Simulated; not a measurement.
**MgTe (F-43m): least direct gap against volume**

The cell of MgTe (F-43m) is scaled evenly and the response computed anew at each volume, on one mesh.

The structure is cubic, space group F-43m (No. 216). The conventional cell has a = 6.464 Å, b = 6.464 Å, c = 6.464 Å, α = 90.00°, β = 90.00°, γ = 90.00°. Around Te on site d lie 4 Mg at 2.80 Å. Mg on site a is surrounded by 4 Te at 2.80 Å.

Method: PBE, independent particles, k-mesh 6×6×6 with interpolation inside its cells, Gaussian parameter 0.1 eV.

Launch of the response step: `dft run input.yaml --threads 4 --pin off --max-ram 8192MiB --backend cpu --events-out ev --progress --plain --runs-dir out`. The series took 95 s in all, on 4 threads of AMD EPYC (Zen 3) (shared host).

```
V/V₀  V (Å³, primitive cell)  least direct gap (eV)
0.94                   63.47                  2.702
0.96                   64.82                  2.605
0.98                   66.17                      ?
1.00                   67.52                  2.420
1.02                   68.87                  2.333
1.04                   70.22                  2.249
1.06                   71.57                  2.168
```

For small changes the quantity should be close to linear in ln V.

Working, on the rows shown:

| x = ln(V/V₀) | y = least direct gap |
| --- | --- |
| -0.0618754 | 2.702 |
| -0.040822 | 2.605 |
| 0 | 2.42 |
| 0.0198026 | 2.333 |
| 0.0392207 | 2.249 |
| 0.0582689 | 2.168 |

Means: x̄ = 0.0024325, ȳ = 2.4128. Σ(x − x̄)(y − ȳ) = -0.04801, Σ(x − x̄)² = 0.01079. Slope = -0.04801 / 0.01079 = -4.451; intercept = ȳ − slope · x̄ = 2.4237. The line misses the rows shown by at most 0.0037 eV.

Predict the last column of the withheld row from the fit.

At x = -0.020203 the line gives y = 2.5136 eV. The run gave 2.511 eV, so the interpolation is off by 0.0026 eV, 0.5 % of the range in the table.

Between the rows on either side of x = 0 the slope is (2.333 − 2.511) / (0.019803 − (-0.020203)) = -4.449. That is a volume deformation potential of -4.4 eV: the least direct gap on this mesh widens by 44 meV for each per cent of compression. PBE gaps are as a rule too small. Spin-orbit coupling is left out.

[Logs are printed without paths, hosts, clocks, repeated set-up lines and the standing remarks that a program may print on its own settings, such as how far it seeks lower states.]
